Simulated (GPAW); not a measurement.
CsCu2I3 (Cmcm), treated twice.

Symmetry: Cmcm, No. 63, orthorhombic system. The conventional cell has a = 10.548 Å, b = 13.172 Å, c = 6.097 Å, α = 90.00°, β = 90.00°, γ = 90.00°. Nearest to Cs lie 10 I at 3.88 to 4.47 Å. Cu has 4 I at 2.60 to 2.70 Å nearest. I has 4 Cu at 2.70 Å and 2 Cs at 4.09 Å nearest. Nearest to I lie 2 Cu at 2.60 Å and 4 Cs at 3.88 to 4.47 Å. Farther neighbours and most contacts between anions are not listed.

```cif
data_structure
_symmetry_space_group_name_H-M 'P 1'
_symmetry_Int_Tables_number 1
_cell_length_a 8.4376
_cell_length_b 8.4376
_cell_length_c 6.0972
_cell_angle_alpha 90.000
_cell_angle_beta 90.000
_cell_angle_gamma 102.628
_cell_volume 423.58
loop_
_atom_site_label
_atom_site_type_symbol
_atom_site_fract_x
_atom_site_fract_y
_atom_site_fract_z
_atom_site_occupancy
Cs1 Cs 0.32780 0.67220 0.25000 1
Cs2 Cs 0.67220 0.32780 0.75000 1
Cu3 Cu 0.85100 0.85100 0.00000 1
Cu4 Cu 0.14900 0.14900 0.50000 1
Cu5 Cu 0.14900 0.14900 0.00000 1
Cu6 Cu 0.85100 0.85100 0.50000 1
I7 I 0.87960 0.12040 0.25000 1
I8 I 0.12040 0.87960 0.75000 1
I9 I 0.83600 0.59800 0.25000 1
I10 I 0.16400 0.40200 0.75000 1
I11 I 0.59800 0.83600 0.75000 1
I12 I 0.40200 0.16400 0.25000 1
```

The cell and positions come from the Crystallography Open Database and are kept as given unless a step says otherwise. Spin-orbit coupling is left out unless a run names it.

The first (GPAW, G0W0 on LDA, PAW, 2×2×2 mesh, 340 bands, screening to 50 eV, Godby-Needs plasmon pole) moved the gap on the mesh from 1.78 eV to 3.60 eV.

Q: What gap does the second give (GPAW, G0W0 on LDA, PAW, 2×2×2 mesh, 340 bands, screening to 50 eV, multipole)?

3.62 eV, that is +0.02 eV from the first. These two treatments agree here; that need not hold for other pole counts or grids.

These stock PAW sets were not made for GW; the filled d or f shell of I lies in the frozen core, which bears on start and correction.

In the G0W0 run levels were corrected at 1 k point alone, so a gap called «on the mesh» is the least over those, and an edge elsewhere would be missed.

Wall times in the study that this comes from, which may hold more runs than are used here (GPAW, LDA, CsCu2I3, 12 atoms, k-mesh 2×2×2, cutoff 600 eV), all on 4 MPI ranks of Intel Xeon 6975P-C (Granite Rapids), shared host:

| run | bands | screening cutoff | frequencies | wall time |
| --- | --- | --- | --- | --- |
| states at fixed density | 350 | – | – | 4.4 min |
| G0W0 | 340 | 50 eV | plasmon pole | 3.3 min |
| G0W0 | 340 | 50 eV | – | 4.3 min |

Each time is that of one step. Some steps read the files of earlier runs, which need not all be listed here.

[Paths, hosts, dates, memory and timing lines, banners, echoed tables and standing remarks are left out of the program output.]

[Logs are printed without paths, hosts, clocks, repeated set-up lines and the standing remarks that a program may print on its own settings, such as how far it seeks lower states.]

[Runs of the session that timed out or met a known fault of the program may be left out.]

[Hosts, paths, dates, database ids (printed as entryN), source tags and the programs' standing remarks are cut or masked in the printed files.]
